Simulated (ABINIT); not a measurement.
# Mo (Im-3m): electron-phonon coupling, part 3 of 5

Wanted: the coupling constant λ of Mo (Im-3m) at ambient pressure.

ABINIT 10.8.3; DFT PBE, scalar-relativistic, plane waves, PseudoDojo norm-conserving pseudopotentials.

So far. Step 3 (Relaxation): The volume changes by +1.4 % in this run and stands +1.4 % from the first cell. Step 4 (Self-consistent run for the response): The cell stands at -0.57 GPa: the relaxation ran with a smoothed and higher cutoff, and the difference is a stress of the finite basis. The relaxed cell has a = 3.161 Å (conventional setting).

## 7. Interpolated phonon bands

anaddb transforms the dynamical matrices to force constants and back along the path; points of the mesh come back as solved, but for the sum rule and, in polar crystals, the LO-TO term at Γ; the rest is interpolation.

anaddb.abi

```
ddb_filepath "all_DDB"
output_file "anaddb.abo"
outdata_prefix "anaddb"
ifcflag 1
ngqpt 4 4 4
nqshft 1
q1shft 0.0 0.0 0.0
asr 1
chneut 0
dipdip 0
dipquad 0
quadquad 0
enunit 0
eivec 0
nph1l 62
qph1l 
    0.0 0.0 0.0 1.0
    0.05 -0.05 0.05 1.0
    0.1 -0.1 0.1 1.0
    0.15 -0.15 0.15 1.0
    0.2 -0.2 0.2 1.0
    0.25 -0.25 0.25 1.0
    0.3 -0.3 0.3 1.0
    0.35 -0.35 0.35 1.0
    0.4 -0.4 0.4 1.0
    0.45 -0.45 0.45 1.0
    0.5 -0.5 0.5 1.0
    0.45 -0.45 0.5 1.0
    0.4 -0.4 0.5 1.0
    0.35 -0.35 0.5 1.0
    0.3 -0.3 0.5 1.0
    0.25 -0.25 0.5 1.0
    0.2 -0.2 0.5 1.0
    0.15 -0.15 0.5 1.0
    0.1 -0.1 0.5 1.0
    0.05 -0.05 0.5 1.0
    0.0 0.0 0.5 1.0
    0.0 0.0 0.45 1.0
    0.0 0.0 0.4 1.0
    0.0 0.0 0.35 1.0
    0.0 0.0 0.3 1.0
    0.0 0.0 0.25 1.0
    0.0 0.0 0.2 1.0
    0.0 0.0 0.15 1.0
    0.0 0.0 0.1 1.0
    0.0 0.0 0.05 1.0
    0.0 0.0 0.0 1.0
    0.025 0.025 0.025 1.0
    0.05 0.05 0.05 1.0
    0.075 0.075 0.075 1.0
    0.1 0.1 0.1 1.0
    0.125 0.125 0.125 1.0
    0.15 0.15 0.15 1.0
    0.175 0.175 0.175 1.0
    0.2 0.2 0.2 1.0
    0.225 0.225 0.225 1.0
    0.25 0.25 0.25 1.0
    0.275 0.175 0.275 1.0
    0.3 0.1 0.3 1.0
    0.325 0.025 0.325 1.0
    0.35 -0.05 0.35 1.0
    0.375 -0.125 0.375 1.0
    0.4 -0.2 0.4 1.0
    0.425 -0.275 0.425 1.0
    0.45 -0.35 0.45 1.0
    0.475 -0.425 0.475 1.0
    0.5 -0.5 0.5 1.0
    0.25 0.25 0.25 1.0
    0.225 0.225 0.275 1.0
    0.2 0.2 0.3 1.0
    0.175 0.175 0.325 1.0
    0.15 0.15 0.35 1.0
    0.125 0.125 0.375 1.0
    0.1 0.1 0.4 1.0
    0.075 0.075 0.425 1.0
    0.05 0.05 0.45 1.0
    0.025 0.025 0.475 1.0
    0.0 0.0 0.5 1.0
```

mrgddb.in

```
all_DDB
merged
8
dfpt_gammao_DDB
dfpt_qo_DS1_DDB
dfpt_qo_DS2_DDB
dfpt_qo_DS3_DDB
dfpt_qo_DS4_DDB
dfpt_qo_DS5_DDB
dfpt_qo_DS6_DDB
dfpt_qo_DS7_DDB
```

The run is started by

```sh
$ mrgddb < mrgddb.in > mrgddb.log
$ OMP_NUM_THREADS=1 anaddb anaddb.abi > anaddb.log
```

Numbers of over 12 decimals in the logs are rounded to 6 here.

anaddb.abo, the main output file:

```text
[banners, grids, parts of the stress and lines that vanish by symmetry left out]
-outvars_anaddb: echo values of input variables ----------------------

 Flags :
[...]
Phonon wavevector (reduced coordinates) :  0.00000  0.00000  0.00000
 Phonon energies in Hartree :
[...]
Phonon frequencies in cm-1    :
-  0.000000E+00  0.000000E+00  0.000000E+00
[...]
Phonon wavevector (reduced coordinates) :  0.05000 -0.05000  0.05000
 Phonon energies in Hartree :
[...]
Phonon frequencies in cm-1    :
-  3.683196E+01  3.683196E+01  6.472091E+01
[...]
Phonon wavevector (reduced coordinates) :  0.10000 -0.10000  0.10000
 Phonon energies in Hartree :
[...]
Phonon frequencies in cm-1    :
-  7.100844E+01  7.100844E+01  1.240893E+02
[...]
Phonon wavevector (reduced coordinates) :  0.15000 -0.15000  0.15000
 Phonon energies in Hartree :
[...]
Phonon frequencies in cm-1    :
-  1.008691E+02  1.008691E+02  1.744593E+02
  Phonon wavevector (reduced coordinates) :  0.20000 -0.20000  0.20000
 Phonon energies in Hartree :
[...]
Phonon frequencies in cm-1    :
-  1.260462E+02  1.260462E+02  2.139587E+02
  Phonon wavevector (reduced coordinates) :  0.25000 -0.25000  0.25000
 Phonon energies in Hartree :
[...]
Phonon frequencies in cm-1    :
-  1.468893E+02  1.468893E+02  2.409339E+02
  Phonon wavevector (reduced coordinates) :  0.30000 -0.30000  0.30000
 Phonon energies in Hartree :
[...]
Phonon frequencies in cm-1    :
-  1.636161E+02  1.636161E+02  2.528139E+02
  Phonon wavevector (reduced coordinates) :  0.35000 -0.35000  0.35000
 Phonon energies in Hartree :
[...]
Phonon frequencies in cm-1    :
-  1.760557E+02  1.760557E+02  2.474698E+02
  Phonon wavevector (reduced coordinates) :  0.40000 -0.40000  0.40000
 Phonon energies in Hartree :
[...]
Phonon frequencies in cm-1    :
-  1.841357E+02  1.841357E+02  2.269711E+02
  Phonon wavevector (reduced coordinates) :  0.45000 -0.45000  0.45000
 Phonon energies in Hartree :
[...]
Phonon frequencies in cm-1    :
-  1.883719E+02  1.883719E+02  2.016758E+02
  Phonon wavevector (reduced coordinates) :  0.50000 -0.50000  0.50000
 Phonon energies in Hartree :
[...]
Phonon frequencies in cm-1    :
-  1.896374E+02  1.896374E+02  1.896374E+02
  Phonon wavevector (reduced coordinates) :  0.45000 -0.45000  0.50000
 Phonon energies in Hartree :
[...]
Phonon frequencies in cm-1    :
-  1.890278E+02  1.923853E+02  1.927109E+02
  Phonon wavevector (reduced coordinates) :  0.40000 -0.40000  0.50000
 Phonon energies in Hartree :
[...]
Phonon frequencies in cm-1    :
-  1.872160E+02  1.999646E+02  2.005763E+02
  Phonon wavevector (reduced coordinates) :  0.35000 -0.35000  0.50000
 Phonon energies in Hartree :
[...]
Phonon frequencies in cm-1    :
-  1.842324E+02  2.100339E+02  2.107280E+02
[...]
Phonon wavevector (reduced coordinates) :  0.17500  0.17500  0.32500
 Phonon energies in Hartree :
[...]
Phonon frequencies in cm-1    :
-  2.039555E+02  2.067517E+02  2.244117E+02
  Phonon wavevector (reduced coordinates) :  0.15000  0.15000  0.35000
 Phonon energies in Hartree :
[...]
Phonon frequencies in cm-1    :
-  1.978244E+02  2.056925E+02  2.313722E+02
  Phonon wavevector (reduced coordinates) :  0.12500  0.12500  0.37500
 Phonon energies in Hartree :
[...]
Phonon frequencies in cm-1    :
-  1.895993E+02  2.043834E+02  2.389466E+02
  Phonon wavevector (reduced coordinates) :  0.10000  0.10000  0.40000
 Phonon energies in Hartree :
[...]
Phonon frequencies in cm-1    :
-  1.796718E+02  2.028201E+02  2.464760E+02
  Phonon wavevector (reduced coordinates) :  0.07500  0.07500  0.42500
 Phonon energies in Hartree :
[...]
Phonon frequencies in cm-1    :
-  1.690077E+02  2.011606E+02  2.532538E+02
  Phonon wavevector (reduced coordinates) :  0.05000  0.05000  0.45000
 Phonon energies in Hartree :
[...]
Phonon frequencies in cm-1    :
-  1.591698E+02  1.996677E+02  2.586266E+02
  Phonon wavevector (reduced coordinates) :  0.02500  0.02500  0.47500
 Phonon energies in Hartree :
[...]
Phonon frequencies in cm-1    :
-  1.520942E+02  1.986256E+02  2.620733E+02
  Phonon wavevector (reduced coordinates) :  0.00000  0.00000  0.50000
 Phonon energies in Hartree :
[...]
Phonon frequencies in cm-1    :
-  1.495002E+02  1.982512E+02  2.632603E+02
-
```

Wall time 0.53 s (1 thread of Arm Neoverse V2, shared host).

This step gave:

| Item | Value |
| --- | --- |
| lowest frequency on the path | 0 cm⁻¹ |

Anaddb. Phonon branches along the path, in cm⁻¹:

```csv
point,branch 1,branch 2,branch 3
Γ,0,0,0
halfway,147,147,241
H,190,190,190
halfway,175,221,234
N,150,198,263
halfway,114,133,195
Γ,0,0,0
halfway,162,162,199
P,211,211,211
halfway,209,223,223
H,190,190,190
jump to P,211,211,211
halfway,190,204,239
N,150,198,263
```

The phonon branches as a text plot (rows in cm⁻¹):

```
    258 |       *          *****                               **
    247 |        *        *                                   *
    236 |     **         *      *                            *
    225 |         *     ***                        ***      *
    214 |    *         **                   *******  **    *
    203 |          *  *    ***             * **  ****  **   *****
    192 |          ****       ** *                       **
    181 |        **    **                 * *                 *
    170 |   *            **     * *
    159 |       *          *               *                   *
    148 |     **            ****         *                      *
    137 |                       **        *
    126 |  * *                     *
    115 |                        *
    104 |   *                     *     **
     93 |                         * *
     82 |                          *
     71 |  *                       *    *
     60 | *                         *
     49 |                           ** *
     38 | *                            *
     27 |                            *
     16 |
      5 |*                            *
         Γ           H       N        Γ         P        H|P    N
```

All branches are real along the path.

## 8. Density of states

Sums over the zone need many more wavevectors than were solved, so the interpolation is sampled on a dense mesh.

anaddb.abi

```
ddb_filepath "all_DDB"
output_file "anaddb.abo"
outdata_prefix "anaddb"
ifcflag 1
ngqpt 4 4 4
nqshft 1
q1shft 0.0 0.0 0.0
asr 1
chneut 0
dipdip 0
dipquad 0
quadquad 0
prtdos 2
ng2qpt 20 20 20
dosdeltae 4.5563e-06
ntemper 11
temperinc 100.0
tempermin 0.0
```

The run is started by

```sh
$ OMP_NUM_THREADS=1 anaddb anaddb.abi > anaddb.log
```

anaddb.abo, the main output file:

```text
[banners, grids, parts of the stress and lines that vanish by symmetry left out]
-outvars_anaddb: echo values of input variables ----------------------

 Flags :
     ifcflag         1
 Miscellaneous information :
         asr         1
      chneut         0
 Interatomic Force Constants Inputs :
      dipdip         0
     dipquad         0
    quadquad         0
      ifcana         0
      ifcout         0
 Description of grid 1 :
        brav         1
       ngqpt         4         4         4
      nqshft         1
      q1shft
                     0.00000000E+00  0.00000000E+00  0.00000000E+00
 Phonon DOS information :
   dosdeltae  4.55630000E-06
    dossmear  4.55633525E-06
 Description of grid 2 (Fourier interp. or BZ sampling):
      ng2qpt        20        20        20
      ngrids         4
      q2shft         0.00000000E+00  0.00000000E+00  0.00000000E+00

================================================================================

 read the DDB information and perform some checks

  ==== Info on the Cryst% object ====
 Real(R)+Recip(G) space primitive vectors, cartesian coordinates (Bohr,Bohr^-1):
 R(1)= -2.9870503  2.9870503  2.9870503  G(1)=  0.0000000  0.1673892  0.1673892
 R(2)=  2.9870503 -2.9870503  2.9870503  G(2)=  0.1673892  0.0000000  0.1673892
 R(3)=  2.9870503  2.9870503 -2.9870503  G(3)=  0.1673892  0.1673892  0.0000000
 Unit cell volume ucvol=  1.0660746E+02 bohr^3
 Angles (23,13,12)=  1.09471221E+02  1.09471221E+02  1.09471221E+02 degrees
 Time-reversal symmetry is present
 Reduced atomic positions [iatom, xred, symbol]:
    1)    0.0000000  0.0000000  0.0000000  Mo

 DDB file with 8 blocks has been read.

================================================================================

 Calculation of the interatomic forces

       Homogeneous q point set in the B.Z.
 Grid q points  :       64
  1)   0.00000000E+00  0.00000000E+00  0.00000000E+00
  2)   2.50000000E-01  0.00000000E+00  0.00000000E+00
  3)   5.00000000E-01  0.00000000E+00  0.00000000E+00
  4)  -2.50000000E-01  0.00000000E+00  0.00000000E+00
  5)   0.00000000E+00  2.50000000E-01  0.00000000E+00
  6)   2.50000000E-01  2.50000000E-01  0.00000000E+00
  7)   5.00000000E-01  2.50000000E-01  0.00000000E+00
  8)  -2.50000000E-01  2.50000000E-01  0.00000000E+00
  9)   0.00000000E+00  5.00000000E-01  0.00000000E+00
 10)   2.50000000E-01  5.00000000E-01  0.00000000E+00
 11)   5.00000000E-01  5.00000000E-01  0.00000000E+00
 12)  -2.50000000E-01  5.00000000E-01  0.00000000E+00
 13)   0.00000000E+00 -2.50000000E-01  0.00000000E+00
 14)   2.50000000E-01 -2.50000000E-01  0.00000000E+00
[...]
58)   2.50000000E-01  5.00000000E-01 -2.50000000E-01
 59)   5.00000000E-01  5.00000000E-01 -2.50000000E-01
 60)  -2.50000000E-01  5.00000000E-01 -2.50000000E-01
 61)   0.00000000E+00 -2.50000000E-01 -2.50000000E-01
 62)   2.50000000E-01 -2.50000000E-01 -2.50000000E-01
 63)   5.00000000E-01 -2.50000000E-01 -2.50000000E-01
 64)  -2.50000000E-01 -2.50000000E-01 -2.50000000E-01

 The interatomic forces have been obtained

================================================================================

 Calculation of phonon density of states

 Average speed of sound partial sums:     0.1871899954E-02 (at units)
-                                   =           4.0951 [km/s]

 Debye frequency from partial sums:     0.1538758372E-02 (Ha)
-                                 =     0.1012454372E+02 (THz)
-Debye temperature from partial sums:     0.4859014631E+03 (K)

 Average speed of sound:     0.2016064958E-02 (at units)
-                      =           4.4105 [km/s]

 Debye frequency from DOS:     0.1657266366E-02 (Ha)
-                        =     0.1090428886E+02 (THz)
-Debye temperature from DOS:     0.5233233277E+03 (K)

-
```

Run time: 0.68 s. Hardware: 1 thread.

This step gave:

| Item | Value |
| --- | --- |
| share of modes beyond 3i cm⁻¹ on the dense interpolated mesh | 0 |
| zero-point energy per atom | 35.44 meV |
| heat capacity at 300 K | 23.21 J/(mol atoms K) |
| vibrational entropy at 300 K | 28.81 J/(mol atoms K) |

Tetrahedra. Table of phonon density of states by wavenumber; read off at these points:

```csv
wavenumber (cm⁻¹),phonon density of states (1/cm⁻¹/cell)
0.0,0
10.0,1.0e-5
20.0,5.0e-5
30.0,1.9e-4
40.0,3.5e-4
50.0,6.3e-4
60.0,9.2e-4
70.0,0.00132
80.0,0.00182
90.0,0.00242
100.0,0.00319
110.0,0.00418
120.0,0.00548
130.0,0.00728
140.0,0.00996
150.0,0.0158
160.0,0.0195
170.0,0.0218
180.0,0.0253
190.0,0.0303
200.0,0.0365
202.0,0.0384
210.0,0.0268
220.0,0.0153
230.0,0.0186
240.0,0.0251
248.0,0.0316
250.0,0.0267
260.0,0.00483
270.0,0
```

Harmonic thermodynamic functions per atom, summed over the density of states scaled to three modes an atom; melting is ignored. Thermodynamic functions:

| T (K) | F_vib (meV/atom) | S (J/mol-atom/K) | C_V (J/mol-atom/K) |
| --- | --- | --- | --- |
| 0 | 35.44 | 0 | 0 |
| 50 | 35.3 | 1.217 | 3.951 |
| 100 | 33.24 | 7.229 | 13.87 |
| 200 | 18.95 | 19.75 | 21.27 |
| 300 | -6.46 | 28.81 | 23.21 |
| 400 | -39.99 | 35.6 | 23.95 |
| 500 | -79.78 | 40.99 | 24.3 |
| 600 | -124.6 | 45.44 | 24.49 |
| 700 | -173.7 | 49.22 | 24.61 |
| 800 | -226.5 | 52.52 | 24.69 |
| 900 | -282.5 | 55.43 | 24.74 |
| 1000 | -341.3 | 58.03 | 24.78 |

At 300 K the heat capacity has reached 93 % of the Dulong-Petit value.

## 9. Levels on a dense mesh

The coupling is a sum over pairs of states at the Fermi level and needs a much denser mesh than the density does.

nscf.abi

```
# bands on a dense mesh
iscf -2
getden_filepath "gso_DEN"
tolwfr 1.0d-16
nbdbuf 2
prtwf 1

# basis, mesh and filling
ecut 36.0
ngkpt 36 36 36
nshiftk 1
shiftk 0.0 0.0 0.0
istwfk *1
occopt 7
tsmear 0.01
nband 13
nstep 100
diemac 1000000.0
prtebands 0
prtgsr 0

# cell and atoms
acell 5.173722897 5.173722897 5.173722897
rprim 
    -0.5773502692 0.5773502692 0.5773502692
    0.5773502692 -0.5773502692 0.5773502692
    0.5773502692 0.5773502692 -0.5773502692
ntypat 1
znucl 42
natom 1
typat 1
xred 
    0.0 0.0 0.0
pp_dirpath "./pseudo"
pseudos "Mo.upf"
```

The run is started by

```sh
$ OMP_NUM_THREADS=1 mpirun -n 8 abinit nscf.abi > nscf.log
```

nscf.abo, the main output file:

```text
[banners, grids, parts of the stress and lines that vanish by symmetry left out]
- input  file    -> nscf.abi
- output file    -> nscf.abo
- root for input  files -> nscfi
[...]
Symmetries : space group Im -3 m (#229); Bravais cI (body-center cubic)
[...]
mpw =        1144          nfft =       27000          nkpt =        1240
[...]
== DATASET  1 ==================================================================
[...]
cutoff_energies: {ecut:  36.0, pawecutdg:  -1.0, }
[...]
-outvars: echo values of variables after computation
            acell      5.1737228970E+00  5.1737228970E+00  5.1737228970E+00 Bohr
================================================================================
```

The job ended after 44 s (8 MPI ranks).

(Part 3 of 5 ends here.)

[Host names and launcher messages were left out of these logs when they were recorded.]

[Logs are printed without paths, hosts, clocks, repeated set-up lines and the standing remarks that a program may print on its own settings, such as how far it seeks lower states.]

[Hosts, paths, dates, database ids (printed as entryN), source tags and the programs' standing remarks are cut or masked in the printed files.]
